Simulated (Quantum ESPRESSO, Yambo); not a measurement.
# CuI (Marshite): Bethe-Salpeter spectra with Yambo, part 3 of 3

Wanted: excitons and ε₂ of CuI (Marshite), with cost.

Quantum ESPRESSO 7.5 and Yambo 5.3.0; PBE and many-body steps on it, plane waves. Known limits of the many-body steps: not at the basis limit; d shell near the gap, gap tends to lie low; coarse k mesh; bindings not settled in the k mesh.

So far. Step 8 (Finite momentum (q 3)): The lowest state lies at 2.188 eV.

The database entry behind the starting cell differs from later determinations by our own check (about 0.15 % long (mineral sample)), so it need not match the best structure at ambient conditions.

In doubt: a PseudoDojo file used here is known to give poor structures and forces, which bears on pressures, cells, forces and phonons.

**11. Empty states on the mesh, 6×6×6 mesh, 76 bands**

This step: Quantum ESPRESSO 7.5; DFT, PBE with spin-orbit coupling, plane waves, norm-conserving pseudopotentials.

Contents of pw.in:

```
&control
  calculation = 'nscf'
  prefix = 'x'
  outdir = 'o'
  pseudo_dir = 'pseudo'
/
&system
  ibrav = 0
  nat = 2
  ntyp = 2
  ecutwfc = 84.0
  nbnd = 76
  force_symmorphic = .true.
  noncolin = .true.
  lspinorb = .true.
/
&electrons
  conv_thr = 1e-9
  electron_maxstep = 80
  diago_full_acc = .true.
  diago_thr_init = 5e-6
/
ATOMIC_SPECIES
  Cu 63.546 Cu.upf
  I 126.9 I.upf
CELL_PARAMETERS angstrom
  0.0000000000 3.0315000000 3.0315000000
  3.0315000000 -0.0000000000 3.0315000000
  3.0315000000 3.0315000000 0.0000000000
ATOMIC_POSITIONS crystal
  Cu 0.2500000000 0.2500000000 0.2500000000
  I 0.0000000000 0.0000000000 0.0000000000
K_POINTS automatic
  6 6 6 0 0 0
```

Command:

```
$ OMP_NUM_THREADS=1 mpirun -n 4 pw.x -nk 4 -in pw.in > pw.out
```

The program printed:

```text
[banner, memory and clock lines left out]
Program PWSCF v.7.5 starts

     Atomic positions and unit cell read from directory:
     o/x.save/

     Message from routine setup:
     using ibrav=0 with symmetry is DISCOURAGED, use correct ibrav instead

     G-vector sticks info

     bravais-lattice index     =            0
     lattice parameter (alat)  =       8.1016  a.u.
     unit-cell volume          =     376.0099 (a.u.)^3
     number of atoms/cell      =            2
     number of atomic types    =            2
     number of electrons       =        36.00
[...]
33.6349  33.6349  35.5454  35.5454

          k = 0.2357 0.2357-0.2357 (  4879 PWs)   bands (ev):

  -102.9251-102.9251 -62.1026 -62.1026 -59.5186 -59.5186 -59.5186 -59.5186
[...]
24.2762  24.2762  24.8401  24.8401  24.8898  24.9017  27.9055  27.9055
    31.8024  31.8024  32.5787  32.5787  32.8750  32.8750  32.9341  32.9484
    33.1197  33.1198  33.1915  33.2162

          k =-0.3536-0.3536 0.3536 (  4910 PWs)   bands (ev):

     [... further k-points ...]

     highest occupied, lowest unoccupied level (ev):     8.7030    9.6454

     XML data file, pseudopotentials, collected wavefunctions
```

Elapsed: 26 s, on 4 MPI ranks of Arm Neoverse V1, shared host; peak memory 0.5 GiB; 1.7 min of CPU time.

This step gave:

| Quantity | Value |
| --- | --- |
| gap | 0.9425 eV |
| k of the valence top | 0, 0, 0 |
| k of the conduction bottom | 0, 0, 0 |
| least direct gap | 0.9425 eV |
| k points computed | 16 |
| lowest point of the top converged band, above the valence top | 22.57 eV |

On this mesh the gap is 0.942 eV.

**12. Conversion and set-up**

This step: Yambo 5.3.0; conversion and set-up on PBE with spin-orbit coupling, plane waves, norm-conserving pseudopotentials.

Command:

```
$ (cd o/x.save; p2y > p2y.log; mv SAVE ../..); yambo > setup.log
```

The program printed:

```text
 Yambo, version 5.3.0

 [02] CORE Variables Setup
 =========================

  [02.01] Unit cells
  ==================

  Cell kind             :  FCC
  Atoms in the cell     :  Cu  I
  number of Cu atoms    :  1
  number of I  atoms    :  1

  List of atomic masses
  Mass of Cu    :  63.54600
  Mass of I     :  126.9000

  List of atomic coordinates    : [cc]
  Cu1       :  2.864352  2.864352  2.864352  order 1
  I1       :  0.000000  0.000000  0.000000  order 2

  Alat factors          :  5.728705  5.728705  5.728705 [a.u.]
  Direct lattice volume :  376.0099 [a.u.]
[...]
Q [ 1]         [rlu]:  0.000000  0.000000  0.000000
 Q [ 2]         [rlu]:  0.54360E-17  0.54360E-17  0.16667
 Q [ 3]         [rlu]:  0.10872E-16  0.10872E-16  0.33333
[...]
Q [ 8]         [rlu]: -0.85536E-17  0.16667     -0.33333
 Q [ 9]         [rlu]: -0.10872E-16  0.16667     -0.16667
 Q [10]         [rlu]: -0.48296E-17  0.33333      0.33333
     [... 4 further rows ...]
 Q [15]         [rlu]:  0.166667  0.333333 -0.333333
 Q [16]         [rlu]:  0.166667 -0.500000 -0.333333

  [03.01] X indexes
  =================

   [03.01.01] Sigma indexes
   ========================

 [06] Game Over & Game summary
```

**13. k mesh (6×6×6)**

This step: Bethe-Salpeter equation on PBE with a scissors shift with spin-orbit coupling, plane waves, norm-conserving pseudopotentials.

Contents of bse10.in:

```
optics
bss
bse
em1s
dipoles
rim_cut
RandQpts= 1000000
RandGvec= 1 RL
Chimod= "HARTREE"
BSKmod= "SEX"
BSEmod= "resonant"
BSSmod= "d"
BSENGexx= 30 Ry
BSENGBlk= 4 Ry
% BSEQptR
 1 | 1 |
%
% BSEBands
 31 | 40 |
%
% BEnRange
 0 | 5 | eV
%
% BDmRange
 0.1 | 0.1 | eV
%
BEnSteps= 101
% BLongDir
 1 | 0 | 0 |
%
% BndsRnXs
 1 | 76 |
%
NGsBlkXs= 4 Ry
% LongDrXs
 1 | 1 | 1 |
%
% KfnQP_E
 0.708 | 1.0 | 1.0 |
%
WRbsWF
```

Command:

```
$ OMP_NUM_THREADS=2 mpirun -n 2 yambo -F bse10.in -J bse10 -C bse10 > bse10.log
```

The program printed:

```text
 Yambo, version 5.3.0

 [02] CORE Variables Setup
 =========================

  [... cell, symmetries and grids as in the set-up ...]

  [02.05] Energies & Occupations
  ==============================

  [X] === General ===
  [X] Electronic Temperature                        :  0.000000  0.000000 [eV K]
  [X] Bosonic    Temperature                        :  0.000000  0.000000 [eV K]
  [X] Finite Temperature mode                       : no
  [X] El. density                                   :  0.64610E+24 [cm-3]
[...]
[08.01.04] Independent Particles properties @q1
   ===============================================

   ==========================================================

   [BSE] Exchange components :  1067
   [BSE] Correlation components :   65  283

    [08.01.05.01] Screened interaction header I/O
    =============================================

    [08.01.05.02] Main kernel loop
    ==============================

    [08.01.05.03] Wave-Function Phases
    ==================================

    [BSE] WF phases found       :  54.37500 [o/o]

   [08.01.06] BSE solver(s) @q1
   ============================

   [08.01.07] Diago Solver @q1
   ===========================

 [11] Game Over & Game summary
```

Numbers from this step:

```
transitions in the window                                      : 5184
direct gap of the transition levels                            : 1.650 eV
lowest state                                                   : 1.424 eV
first strong exciton (over a fiftieth of the strongest listed) : 1.428 eV
binding of the lowest state below the direct gap               : 0.2261 eV
Coulomb term of one mesh cell                                  : 0.2462 eV
```

The binding is 0.92 times the screened Coulomb term of one mesh cell (0.25 eV), so it is not shown settled.

The lowest state lies at 1.424 eV, 0.226 eV under the direct gap.

The window of bands is narrower than in the first exciton run, so this row is not like for like with it.

**14. The runs together**

| run | mesh | transitions | broadening (eV) | direct gap (eV) | lowest state (eV) | binding (eV) | mesh cell's term (eV) | tallest peak (eV) | height |
| --- | --- | --- | --- | --- | --- | --- | --- | --- | --- |
| excitons | 4×4×4 | 3072 | 0.1 | 1.650 | 1.407 | 0.244 | 0.252 | 1.40 | 19.6 |
| beyond Tamm-Dancoff | 4×4×4 | 1024 | 0.1 | 1.650 | 1.413 | 0.237 | 0.252 | 1.40 | 19.1 |
| finite momentum (q 2) | 4×4×4 | 1536 | 0.1 | - | 1.789 | - | - | - | - |
| finite momentum (q 3) | 4×4×4 | 1536 | 0.1 | - | 2.188 | - | - | 3.80 | 0.624 |
| RPA with local fields (no direct term) | 4×4×4 | 3072 | 0.1 | 1.650 | - | - | - | 5.00 | 19.8 |
| k mesh (6×6×6) | 6×6×6 | 5184 | 0.1 | 1.650 | 1.424 | 0.226 | 0.246 | 4.15 | 7.28 |

**15. Outcome**

```
excitons                               : lowest state 1.407 eV (not settled in the k mesh)
beyond Tamm-Dancoff                    : lowest state 1.413 eV (not settled in the k mesh)
finite momentum (q 2)                  : lowest state 1.789 eV (not settled in the k mesh)
finite momentum (q 3)                  : lowest state 2.188 eV (not settled in the k mesh)
RPA with local fields (no direct term) : tallest peak 5.0 eV
k mesh (6×6×6)                         : lowest state 1.424 eV (not settled in the k mesh)
```

**Reading.** On the 4×4×4 mesh the lowest exciton lies at 1.407 eV, 0.244 eV below the direct gap; one cell of the mesh carries a screened Coulomb term of 0.25 eV, so this binding is not shown settled. That state is dark or weak; the first strong one lies at 1.416 eV. Bindings below are those of the lowest state. Beyond Tamm-Dancoff, against «excitons (4×4×4)»: the lowest state moves by +0.006 eV (keys changed: BSEBands, BSEmod, BEnRange, BEnSteps and the band window). Finite momentum (q 2), against «excitons (4×4×4)»: the lowest state moves by +0.382 eV (keys changed: BSEBands, BSEQptR, BEnRange, BEnSteps and the band window). Finite momentum (q 3), against «excitons (4×4×4)»: the lowest state moves by +0.781 eV (keys changed: BSEBands, BSEQptR, BEnRange, BEnSteps and the band window). RPA with local fields (no direct term), against «excitons (4×4×4)»: the tallest peak goes from 1.40 eV to 5.00 eV (keys changed: BSKmod, BSSmod and BSHayTrs). k mesh (6×6×6), against «excitons (4×4×4)»: the lowest state moves by +0.017 eV (keys changed: BndsRnXs, NGsBlkXs, BSEBands, BSENGBlk, BEnRange, BEnSteps, the mesh and the band window). A rigid shift treats all transitions alike. In the G0W0 table the openings from the upper filled bands to the empty bands at the same k run from +0.71 to +1.05 eV (median +0.88), where the shift is +0.71 eV, so peaks stand off by such differences. Lines within a few meV of each other can be one level split by numerical noise, or distinct levels. Screening is static and electronic alone, and only transitions inside the band window count. A d shell, filled or nearly so, lies near the gap. One-shot GW converges very slowly in bands there, not always from below, and on a semilocal start the gap tends to come out low; starts rich in exact exchange can overshoot instead.

[Paths, hosts, dates, memory and timing lines, banners, echoed tables and standing remarks are left out of the program output.]

[Logs are printed without paths, hosts, clocks, repeated set-up lines and the standing remarks that a program may print on its own settings, such as how far it seeks lower states.]

[Runs of the session that timed out or met a known fault of the program may be left out.]

[Hosts, paths, dates, database ids (printed as entryN), source tags and the programs' standing remarks are cut or masked in the printed files.]
